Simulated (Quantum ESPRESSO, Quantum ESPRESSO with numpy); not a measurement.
# CaS (Oldhamite): polar coupling, polarons and model mobilities, part 2 of 2

Wanted: Fröhlich constants, polaron energies and a first estimate of mobilities in CaS (Oldhamite).

Quantum ESPRESSO 7.5; DFT LDA, scalar-relativistic, plane waves, PseudoDojo norm-conserving pseudopotentials.

So far, mean eps_0 (ions relaxed, fixed cell): step 6 (modes, infrared intensities and the static constant) 13.0.

The database entry behind the starting cell differs from later determinations by our own check (0.1 to 0.3 % short, probably kX units), so it need not match the best structure at ambient conditions.

## Step 8: Polaron and mobility models

The masses and dielectric data now enter closed formulas: Feynman's polaron for polar coupling, and, with the potentials and the stiffness, relaxation times for acoustic, polar and impurity scattering.

This step: DFT LDA, scalar-relativistic, plane waves, PseudoDojo norm-conserving pseudopotentials (Quantum ESPRESSO with numpy post-processing).

This step gave:

```
electron hydrogenic level          : 32.8 meV, effective-mass donor or acceptor, conductivity mass and static constant
electron bohr radius               : 16.9 Å
hole hydrogenic level              : 66.9 meV, effective-mass donor or acceptor, conductivity mass and static constant
hole bohr radius                   : 8.3 Å
Fröhlich estimate of the gap shift : -134.6 meV, zero-point, weak-coupling estimate
Wannier exciton binding            : 135, 22 meV, with eps_inf and with eps_static
```

Parabolic valleys; elastic rates added, polar scattering with in-scattering (Rode's ladder). Electrons at 300 K, model:

```
n = N_ionised (cm^-3)  mobility (cm²/Vs)  |S| (uV/K)  conductivity (S/cm)  power factor (uW/cm K²)
              1.00e15               79.7        1051               0.0128                   0.0141
              1.00e16               79.2         853                0.127                   0.0924
              1.00e17               76.6         657                 1.23                     0.53
              1.00e18               67.5         466                 10.8                     2.35
              1.00e19               55.3         281                 88.7                     6.99
              1.00e20                 49         122                  784                     11.7
```

Parabolic valleys; elastic rates added, polar scattering with in-scattering (Rode's ladder). Holes at 300 K, model:

```
n = N_ionised (cm^-3)  mobility (cm²/Vs)  |S| (uV/K)  conductivity (S/cm)  power factor (uW/cm K²)
              1.00e15               31.5        1106              0.00505                  0.00618
              1.00e16               31.4         908               0.0503                   0.0414
              1.00e17               30.6         711                 0.49                    0.248
              1.00e18               27.6         519                 4.42                     1.19
              1.00e19               22.7         332                 36.4                     4.02
              1.00e20               19.7         159                  316                     7.96
```

Isotropic Froehlich model, one effective LO mode; binding, v, w, mass and radius near 0 K, while the mobility takes v and w at 300 K. Polarons, by row:

```
 carrier  Froehlich alpha  alpha hw (meV)  Feynman binding energy (meV)     v     w  model mass v²/w² (band masses)  radius (Å)  Hellwarth mobility at 300 K (cm²/Vs)
electron             1.48            60.2                          61.6  3.12  2.75                            1.29        28.2                                  46.8
    hole             1.83            74.4                          76.6  3.17   2.7                            1.38        20.4                                  17.2
```

300 K, model. Table of mobility by carriers; values in cm²/Vs:

```
carriers (cm^-3)  electron, mobility  hole, mobility
          1.0e15                79.7            31.5
          1.0e16                79.2            31.4
          1.0e17                76.6            30.6
          1.0e18                67.5            27.6
          1.0e19                55.3            22.7
          1.0e20                  49            19.7
```

Models at n = N_ionised = 1e16 cm^-3; no intervalley or optical deformation scattering. Electron mobility against temperature; values in cm²/Vs:

```
temperature (K)  Hellwarth polaron  acoustic  polar optical  impurity  total
            100                539      6910           3080     16500   1600
            150                152      3760            560     26600    449
            200               83.6      2440            223     37700    197
            300               46.8      1330           85.4     62300   79.2
            400               35.1       864           53.6     89500   50.1
            500               29.3       618           41.2     1.2e5   38.3
            700               23.4       373           30.9     1.8e5     28
```

Models at n = N_ionised = 1e16 cm^-3; no intervalley or optical deformation scattering. Table of hole mobility by temperature; values in cm²/Vs:

```
temperature (K)  Hellwarth polaron  acoustic  polar optical  impurity  total
            100                197      2540           1220      9360    657
            150               55.6      1380            222     15200    179
            200               30.5       899           88.4     21600     78
            300               17.2       489           33.9     36000   31.4
            400                 13       318           21.3     51800   19.8
            500               10.9       227           16.3     69000   15.1
            700               8.78       137           12.3     1.1e5     11
```

Formulas: α = (e²/4πε₀ħ)(1/ε∞ − 1/ε₀)√(m/2ħω) with the density-of-states mass of one valley; Feynman's variational v and w at temperature (Ōsaka), with Hellwarth's mobility on the conductivity mass; acoustic rate ∝ D² kT g(E)/C; Brooks–Herring impurities; elastic rates added at each energy, and the polar term solved with its in-scattering on Rode's ladder of energies E ± ħω; hydrogenic level 13.6 eV · m/ε₀² on the conductivity mass.

The models took:

| Quantity | Value |
| --- | --- |
| masses from | DFT LDA, scalar-relativistic, plane waves, PseudoDojo norm-conserving pseudopotentials  |
| coupling from | DFT LDA, scalar-relativistic, plane waves, PseudoDojo norm-conserving pseudopotentials  |
| ε∞ | 5.234  |
| ε static | 12.97  |
| LO energy | 40.75 meV, effective (Hellwarth-Biaggio B) |
| longitudinal modulus | 103.7 GPa |
| potential reference | deepest semicore band  |
| electron DOS mass | 0.503 m_e, one valley and band |
| electron conductivity mass | 0.406 m_e |
| electron valleys or bands | 3  |
| electron deformation potential | 5.74 eV (0.5 at least) |
| hole DOS mass | 0.769 m_e, one valley and band |
| hole conductivity mass | 0.827 m_e |
| hole valleys or bands | 3  |
| hole deformation potential | 4.82 eV (0.5 at least) |

## Step 9: Summary of results

```yaml
electron_polaron: α = 1.48, binding 61.6 meV, Hellwarth mobility (polar modes) 46.8 cm²/Vs at 300 K
hole_polaron: α = 1.83, binding 76.6 meV, Hellwarth mobility (polar modes) 17.2 cm²/Vs at 300 K
electron_mobility_model_300_k_1e17_cm_minus3: 76.6 cm²/Vs
hole_mobility_model_300_k_1e17_cm_minus3: 30.6 cm²/Vs
electron_hydrogenic_level: 32.8 meV, effective-mass donor or acceptor, conductivity mass and static constant
electron_bohr_radius: 16.9 Å
hole_hydrogenic_level: 66.9 meV, effective-mass donor or acceptor, conductivity mass and static constant
hole_bohr_radius: 8.3 Å
froehlich_estimate_of_the_gap_shift: -134.6 meV, zero-point, weak-coupling estimate
wannier_exciton_binding: 135, 22 meV, with eps_inf and with eps_static
```

Both carriers couple with intermediate strength, and form large polarons of raised mass. The continuum model cannot tell whether a carrier traps itself on a few atoms, as holes do in many halides and oxides. Two models stand side by side: the polaron model dresses the carrier and counts polar modes alone, while the relaxation-time model keeps the bare mass and adds acoustic and impurity scattering, so their mobilities need not agree. Hellwarth's formula also reads low where kT is well under the phonon energy, by about 3kT/2ħω. For electrons at 300 K and 1e16 cm⁻³ the polar optical scattering limits the model's mobility. For holes at 300 K and 1e16 cm⁻³ the polar optical scattering limits the model's mobility. These are closed-form models on parabolic, isotropic bands, good for trends. They leave out intervalley, optical deformation and piezoelectric scattering, so where polar coupling is weak the mobilities can be several times too high, for holes up to ten times. Semilocal functionals usually give gaps that are too small, and light masses that are too light along with them. Without spin–orbit coupling the valence top is threefold; the coupling would split off one band and change the heavy-hole masses.

Measured cost of this study's runs, whether or not they are used above (LDA, CaS, 2 atoms, cutoff 72 Ry), on shared hosts:

| program | run | k-mesh | hardware | runs | wall time |
| --- | --- | --- | --- | --- | --- |
| Quantum ESPRESSO's pw.x | SCF | 8×8×8 | 4 MPI ranks of Intel Xeon 6975P-C (Granite Rapids) | 1 | 5.5 s |
| Quantum ESPRESSO's pw.x | bands at fixed density | – | 4 MPI ranks of Intel Xeon 6975P-C (Granite Rapids) | 1 | 12 s |
| Quantum ESPRESSO's ph.x | phonons by linear response | 8×8×8 | 4 MPI ranks of Intel Xeon 6975P-C (Granite Rapids) | 1 | 67 s |
| Quantum ESPRESSO's dynmat.x | zone-centre modes, IR and Raman | 8×8×8 | 1 thread of Intel Xeon 6975P-C (Granite Rapids) | 2 | 0.57 s each |

Each time is that of one step. Some steps read the files of earlier runs, which need not all be listed here.

[Launcher and loader lines and one remark on files are left out of these logs.]

[Logs are printed without paths, hosts, clocks, repeated set-up lines and the standing remarks that a program may print on its own settings, such as how far it seeks lower states.]

[Hosts, paths, dates, database ids (printed as entryN), source tags and the programs' standing remarks are cut or masked in the printed files.]
